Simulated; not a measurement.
**KCrF3: parallel and opposed starts**

Does KCrF3 prefer parallel or opposed moments?

Method: PBEsol with U = 3.5 eV on Cr d; plane-wave spin-polarised DFT, collinear, PAW, self-consistent single point; PAW set soft_1.

This is a report of a sequence of runs, with most program output left out.

**1. The starting structure**

Symmetry: P4/mmm, No. 123, tetragonal system. Conventional cell: a = 4.094 Å, b = 4.094 Å, c = 4.601 Å, α = 90.00°, β = 90.00°, γ = 90.00°. K has 12 F at 2.89 to 3.08 Å nearest. Nearest to Cr lie 6 F at 2.05 to 2.30 Å. F has 2 Cr at 2.30 Å and 4 K at 2.89 Å nearest. F has 2 Cr at 2.05 Å and 4 K at 3.08 Å nearest. Farther neighbours and most contacts between anions are not listed.

**2. Run 1 (ferro +)**

The density is converged from the given moments; the state reached depends on that start.

All moments start parallel, the simplest order.

input.yaml

```yaml
crystal:
  lattice:
    - [4.09361, 0.0, 0.0]
    - [0.0, 4.09361, 0.0]
    - [0.0, 0.0, 4.600637]
  atoms:
    - { symbol: K, position: [0.5, 0.5, 0.5] }
    - { symbol: Cr, position: [0.0, 0.0, 0.0], spin: 3.0 }
    - { symbol: F, position: [0.0, 0.0, 0.5] }
    - { symbol: F, position: [0.0, 0.5, 0.0] }
    - { symbol: F, position: [0.5, 0.0, 0.0] }
magnetization:
  spin_polarized: true
kpoints:
  mp_grid: { grid: [8, 8, 6] }
hamiltonian:
  xc: pbesol
  hubbard:
    sites: [{ species: Cr, l: d, u_eff: 3.5 }]
    projectors: ortho-atomic
  pseudopotentials: { kind: paw, paw: { folder: soft_1 }, xc_functional: pbe }
scf:
  occupations: { method: fermi_dirac, width: 0.05 }
checkpoint:
  write: ground.run
  compress: false
  write_wavefunctions: false
  write_every: 100000
```

The run is started by

```sh
dft run input.yaml --threads 4 --pin off --max-ram 8192MiB --backend cpu --events-out ev --progress --plain --runs-dir out
```

Elapsed: 29 s, on 4 threads of Arm Neoverse V1, shared host; peak memory 1.2 GiB.

Site moment by atom:

```csv
atom,site moment (μB)
K1,0.00
Cr2,3.16
F3,0.04
F4,0.01
F5,0.01
```

The run ends ferromagnetic, with moments up to 3.16 μB.

**3. Start 2: antiferro q=(1/2,1/2,1/2) +−**

Wavevectors q are in fractions of the reciprocal vectors of the first cell as typed.

Opposed moments come next.

To compare like with like, the orbital state of the lowest run so far is carried over.

This order needs a doubled cell of 10 atoms.

input.yaml

```yaml
crystal:
  lattice:
    - [8.18722, 0.0, 0.0]
    - [4.09361, 4.09361, 0.0]
    - [4.09361, 0.0, 4.600637]
  atoms:
    - { symbol: K, position: [0.75, 0.5, 0.5] }
    - { symbol: K, position: [0.25, 0.5, 0.5] }
    - { symbol: Cr, position: [0.0, 0.0, 0.0], spin: 3.0 }
    - { symbol: Cr, position: [0.5, 0.0, 0.0], spin: -3.0 }
    - { symbol: F, position: [0.75, 0.0, 0.5] }
    - { symbol: F, position: [0.25, 0.0, 0.5] }
    - { symbol: F, position: [0.75, 0.5, 0.0] }
    - { symbol: F, position: [0.25, 0.5, 0.0] }
    - { symbol: F, position: [0.25, 0.0, 0.0] }
    - { symbol: F, position: [0.75, 0.0, 0.0] }
magnetization:
  spin_polarized: true
kpoints:
  mp_grid: { grid: [7, 7, 7] }
hamiltonian:
  xc: pbesol
  hubbard:
    occupation_matrices:
      a1_more:
        matrix:
          - [0.9738, 0.0, 0.0, 0.0, 0.0]
          - [0.0, 0.9933, 0.0, 0.0, 0.0]
          - [0.0, 0.0, 0.9933, 0.0, 0.0]
          - [0.0, 0.0, 0.0, 0.1647, 0.0]
          - [0.0, 0.0, 0.0, 0.0, 0.9898]
      a1_less:
        matrix:
          - [0.0723, 0.0, 0.0, 0.0, 0.0]
          - [0.0, 0.0349, 0.0, 0.0, 0.0]
          - [0.0, 0.0, 0.0349, 0.0, 0.0]
          - [0.0, 0.0, 0.0, 0.1127, 0.0]
          - [0.0, 0.0, 0.0, 0.0, 0.0459]
    sites:
      - { site: 2, l: d, u_eff: 3.5, starting_ns: [{ spin: up, occupation_matrix: a1_more }, { spin: down, occupation_matrix: a1_less }] }
      - { site: 3, l: d, u_eff: 3.5, starting_ns: [{ spin: up, occupation_matrix: a1_less }, { spin: down, occupation_matrix: a1_more }] }
    projectors: ortho-atomic
  pseudopotentials: { kind: paw, paw: { folder: soft_1 }, xc_functional: pbe }
scf:
  occupations: { method: fermi_dirac, width: 0.05 }
  lower_state_search: "off"
checkpoint:
  write: ground.run
  compress: false
  write_wavefunctions: false
  write_every: 100000
```

Elapsed: 8.7 s, on 4 threads; peak memory 0.9 GiB.

Site moment by atom:

| atom | site moment (μB) |
| --- | --- |
| K1 | 0.00 |
| K2 | 0.00 |
| Cr3 | 3.15 |
| Cr4 | -3.15 |
| F5 | 0.00 |
| F6 | 0.00 |
| F7 | 0.00 |
| F8 | 0.00 |
| F9 | 0.00 |
| F10 | 0.00 |

The run ends antiferromagnetic, with moments up to 3.15 μB, 1.78 meV an atom below the first run in free energy.

**4. Run 3 (antiferro q=(0,1/2,1/2) +−)**

The shells start from the occupation matrices of the lowest run so far, in the hope that the orders share one orbital state.

The cell is doubled to 10 atoms to hold this order.

This run holds the same structure in another cell (a 8.187 → 4.094 Å, b 5.789 → 8.187 Å, α 62.0 → 48.3°, β 48.3 → 90.0°, γ 45.0 → 90.0°).

input.yaml

```yaml
crystal:
  lattice:
    - [4.09361, 0.0, 0.0]
    - [0.0, 8.18722, 0.0]
    - [0.0, 4.09361, 4.600637]
  atoms:
    - { symbol: K, position: [0.5, 0.0, 0.5] }
    - { symbol: K, position: [0.5, 0.5, 0.5] }
    - { symbol: Cr, position: [0.0, 0.0, 0.0], spin: 3.0 }
    - { symbol: Cr, position: [0.0, 0.5, 0.0], spin: -3.0 }
    - { symbol: F, position: [0.0, 0.75, 0.5] }
    - { symbol: F, position: [0.0, 0.25, 0.5] }
    - { symbol: F, position: [0.0, 0.25, 0.0] }
    - { symbol: F, position: [0.0, 0.75, 0.0] }
    - { symbol: F, position: [0.5, 0.0, 0.0] }
    - { symbol: F, position: [0.5, 0.5, 0.0] }
magnetization:
  spin_polarized: true
kpoints:
  mp_grid: { grid: [7, 6, 6] }
hamiltonian:
  xc: pbesol
  hubbard:
    occupation_matrices:
      a1_more:
        matrix:
          - [0.9769, 0.0, 0.0, 0.0, 0.0]
          - [0.0, 0.993, 0.0, 0.0, 0.0]
          - [0.0, 0.0, 0.993, 0.0, 0.0]
          - [0.0, 0.0, 0.0, 0.1552, 0.0]
          - [0.0, 0.0, 0.0, 0.0, 0.9895]
      a1_less:
        matrix:
          - [0.0763, 0.0, 0.0, 0.0, 0.0]
          - [0.0, 0.0369, 0.0, 0.0, 0.0]
          - [0.0, 0.0, 0.0369, 0.0, 0.0]
          - [0.0, 0.0, 0.0, 0.1128, 0.0]
          - [0.0, 0.0, 0.0, 0.0, 0.0488]
    sites:
      - { site: 2, l: d, u_eff: 3.5, starting_ns: [{ spin: up, occupation_matrix: a1_more }, { spin: down, occupation_matrix: a1_less }] }
      - { site: 3, l: d, u_eff: 3.5, starting_ns: [{ spin: up, occupation_matrix: a1_less }, { spin: down, occupation_matrix: a1_more }] }
    projectors: ortho-atomic
  pseudopotentials: { kind: paw, paw: { folder: soft_1 }, xc_functional: pbe }
scf:
  occupations: { method: fermi_dirac, width: 0.05 }
  lower_state_search: "off"
checkpoint:
  write: ground.run
  compress: false
  write_wavefunctions: false
  write_every: 100000
```

It took 13 s on 4 threads; peak memory 1 GiB.

Site moment by atom:

```
atom  site moment (μB)
  K1              0.00
  K2              0.00
 Cr3              3.15
 Cr4             -3.15
  F5              0.00
  F6              0.00
  F7              0.00
  F8              0.00
  F9              0.01
 F10             -0.01
```

The run ends antiferromagnetic, with moments up to 3.15 μB, 1.59 meV an atom below the first run in free energy.

**5. Order 4, typed as antiferro q=(0,0,1/2) +−**

The shells start from the occupation matrices of the lowest run so far, in the hope that the orders share one orbital state.

This order needs a doubled cell of 10 atoms.

This run holds the same structure in another cell (b 8.187 → 4.094 Å, c 6.158 → 9.201 Å, α 48.3 → 90.0°).

input.yaml, the sections that differ from step 4:

```yaml
crystal:
  lattice:
    - [4.09361, 0.0, 0.0]
    - [0.0, 4.09361, 0.0]
    - [0.0, 0.0, 9.201274]
  atoms:
    - { symbol: K, position: [0.5, 0.5, 0.25] }
    - { symbol: K, position: [0.5, 0.5, 0.75] }
    - { symbol: Cr, position: [0.0, 0.0, 0.0], spin: 3.0 }
    - { symbol: Cr, position: [0.0, 0.0, 0.5], spin: -3.0 }
    - { symbol: F, position: [0.0, 0.0, 0.25] }
    - { symbol: F, position: [0.0, 0.0, 0.75] }
    - { symbol: F, position: [0.0, 0.5, 0.0] }
    - { symbol: F, position: [0.0, 0.5, 0.5] }
    - { symbol: F, position: [0.5, 0.0, 0.0] }
    - { symbol: F, position: [0.5, 0.0, 0.5] }
kpoints:
  mp_grid: { grid: [8, 8, 3] }
# magnetization, hamiltonian, scf, checkpoint: as in step 4
```

It took 7.5 s on 4 threads; peak memory 0.77 GiB; 28 s of CPU time.

The run ends antiferromagnetic, with moments up to 3.16 μB, 1.28 meV an atom below the first run in free energy.

**6. Order 5, typed as antiferro q=(0,1/2,0) +−**

To compare like with like, the orbital state of the lowest run so far is carried over.

This order needs a doubled cell of 10 atoms.

This run holds the same structure in another cell (b 4.094 → 8.187 Å, c 9.201 → 4.601 Å).

input.yaml, the sections that differ from step 5:

```yaml
crystal:
  lattice:
    - [4.09361, 0.0, 0.0]
    - [0.0, 8.18722, 0.0]
    - [0.0, 0.0, 4.600637]
  atoms:
    - { symbol: K, position: [0.5, 0.25, 0.5] }
    - { symbol: K, position: [0.5, 0.75, 0.5] }
    - { symbol: Cr, position: [0.0, 0.0, 0.0], spin: 3.0 }
    - { symbol: Cr, position: [0.0, 0.5, 0.0], spin: -3.0 }
    - { symbol: F, position: [0.0, 0.0, 0.5] }
    - { symbol: F, position: [0.0, 0.5, 0.5] }
    - { symbol: F, position: [0.0, 0.25, 0.0] }
    - { symbol: F, position: [0.0, 0.75, 0.0] }
    - { symbol: F, position: [0.5, 0.0, 0.0] }
    - { symbol: F, position: [0.5, 0.5, 0.0] }
kpoints:
  mp_grid: { grid: [8, 4, 6] }
# magnetization, hamiltonian, scf, checkpoint: as in step 5
```

The job ended after 19 s (4 threads; peak memory 1.1 GiB; 70 s of CPU time).

The run ends antiferromagnetic, with moments up to 3.16 μB, 0.0985 meV an atom below the first run in free energy.

**7. Order 6, typed as ferro +**

An open shell under U can end in several orbital states, so this order is run again from the occupation matrices of the lowest run so far.

input.yaml

```yaml
crystal:
  lattice:
    - [4.09361, 0.0, 0.0]
    - [0.0, 4.09361, 0.0]
    - [0.0, 0.0, 4.600637]
  atoms:
    - { symbol: K, position: [0.5, 0.5, 0.5] }
    - { symbol: Cr, position: [0.0, 0.0, 0.0], spin: 3.0 }
    - { symbol: F, position: [0.0, 0.0, 0.5] }
    - { symbol: F, position: [0.0, 0.5, 0.0] }
    - { symbol: F, position: [0.5, 0.0, 0.0] }
magnetization:
  spin_polarized: true
kpoints:
  mp_grid: { grid: [8, 8, 6] }
hamiltonian:
  xc: pbesol
  hubbard:
    occupation_matrices:
      a1_more:
        matrix:
          - [0.9769, 0.0, 0.0, 0.0, 0.0]
          - [0.0, 0.993, 0.0, 0.0, 0.0]
          - [0.0, 0.0, 0.993, 0.0, 0.0]
          - [0.0, 0.0, 0.0, 0.1552, 0.0]
          - [0.0, 0.0, 0.0, 0.0, 0.9895]
      a1_less:
        matrix:
          - [0.0763, 0.0, 0.0, 0.0, 0.0]
          - [0.0, 0.0369, 0.0, 0.0, 0.0]
          - [0.0, 0.0, 0.0369, 0.0, 0.0]
          - [0.0, 0.0, 0.0, 0.1128, 0.0]
          - [0.0, 0.0, 0.0, 0.0, 0.0488]
    sites:
      - { site: 1, l: d, u_eff: 3.5, starting_ns: [{ spin: up, occupation_matrix: a1_more }, { spin: down, occupation_matrix: a1_less }] }
    projectors: ortho-atomic
  pseudopotentials: { kind: paw, paw: { folder: soft_1 }, xc_functional: pbe }
scf:
  occupations: { method: fermi_dirac, width: 0.05 }
  lower_state_search: "off"
checkpoint:
  write: ground.run
  compress: false
  write_wavefunctions: false
  write_every: 100000
```

The job ended after 5.8 s (4 threads; peak memory 0.51 GiB; 20 s of CPU time).

The run ends ferromagnetic, with moments up to 3.16 μB.

It ends on the same state as the earlier run of this order.

**8. Ranking**

Lowest of the starts tried; no proof of the ground state. Ranking, by row:

```csv
typed order,final state,order kept,energy over the lowest (meV an atom),energy (meV a magnetic atom),largest moment (μB),net moment (μB a cell),atoms
"antiferro q=(1/2,1/2,1/2) +-",antiferromagnetic,yes,0,0,3.15,0,10
"antiferro q=(0,1/2,1/2) +-",antiferromagnetic,yes,0.192,0.958,3.154,0,10
"antiferro q=(0,0,1/2) +-",antiferromagnetic,yes,0.5,2.5,3.158,0,10
"antiferro q=(0,1/2,0) +-",antiferromagnetic,yes,1.68,8.399,3.161,0,10
ferro +,ferromagnetic,yes,1.778,8.891,3.165,4,5
```

**9. Against a Heisenberg model**

Couplings from a run on the lowest state (constrained moments), the nearest shells, then any above a tenth of the largest J:

```
 pair  distance (Å)  mean J (meV)  range within the shell (meV)
Cr–Cr          4.09        -0.250                             0
Cr–Cr          4.60         -2.29                             0
Cr–Cr          5.79       0.00182                             0
Cr–Cr          6.16        0.0367                             0
Cr–Cr          7.39      -0.00166                             0
Cr–Cr          8.19        0.0383                             0
Cr–Cr          9.15       -2.4e-4                             0
Cr–Cr          9.20          0.02                             0
```

With E = −Σ J e·e over ordered pairs, summed pair by pair out to 10.87 Å, the orders cost (meV a magnetic atom):

| typed order | self-consistent | from the couplings |
| --- | --- | --- |
| antiferro q=(1/2,1/2,1/2) +- | 0.0 | 0.0 |
| antiferro q=(0,1/2,1/2) +- | 1.0 | 1.3 |
| antiferro q=(0,0,1/2) +- | 2.5 | 2.6 |
| antiferro q=(0,1/2,0) +- | 8.4 | 10.5 |
| ferro + | 8.9 | 11.2 |

**10. What came out**

```json
{"lowest state found": "antiferromagnetic (typed antiferro q=(1/2,1/2,1/2) +−)", "largest site moment in that state": "3.15 μB", "net moment a cell in that state": "0 μB", "next state": "antiferromagnetic, 0.958 meV a magnetic atom higher"}
```

Of the runs that finished, the antiferromagnetic state from the start «antiferro q=(1/2,1/2,1/2) +−» lies lowest, with moments up to 3.15 μB, 0.96 meV a magnetic atom below the next, another antiferromagnetic state. The two lowest states lie so close that the mesh, the functional or spin–orbit coupling could swap them. The moments on Cr change by no more than 1 % between the orders, so they keep their size. The couplings rank the orders as the self-consistent runs do; the largest miss is 2.31 meV, on an order at 8.89 meV.

Caveats: The k meshes of the cells are not all equivalent, which blurs small differences. Only 5 distinct collinear end states were compared; further patterns, canted and longer-period orders are not in the ranking. The cell is a computed entry of a database, at its computed volume; whether it is the phase that this substance takes at low temperature was not checked, so the results belong to this structure alone. The program's own search for lower states was off in the run that this rests on.

[Logs and program files are shortened in this print: banners, set-up blocks, solver, clock and traceback lines can be left out without a mark of their own.]

[Logs are printed without paths, hosts, clocks, repeated set-up lines and the standing remarks that a program may print on its own settings, such as how far it seeks lower states.]

[Hosts, paths, dates, database ids (printed as entryN), source tags and the programs' standing remarks are cut or masked in the printed files.]

[Where a cell is said to come from a database of computed structures, the database is the Materials Project.]
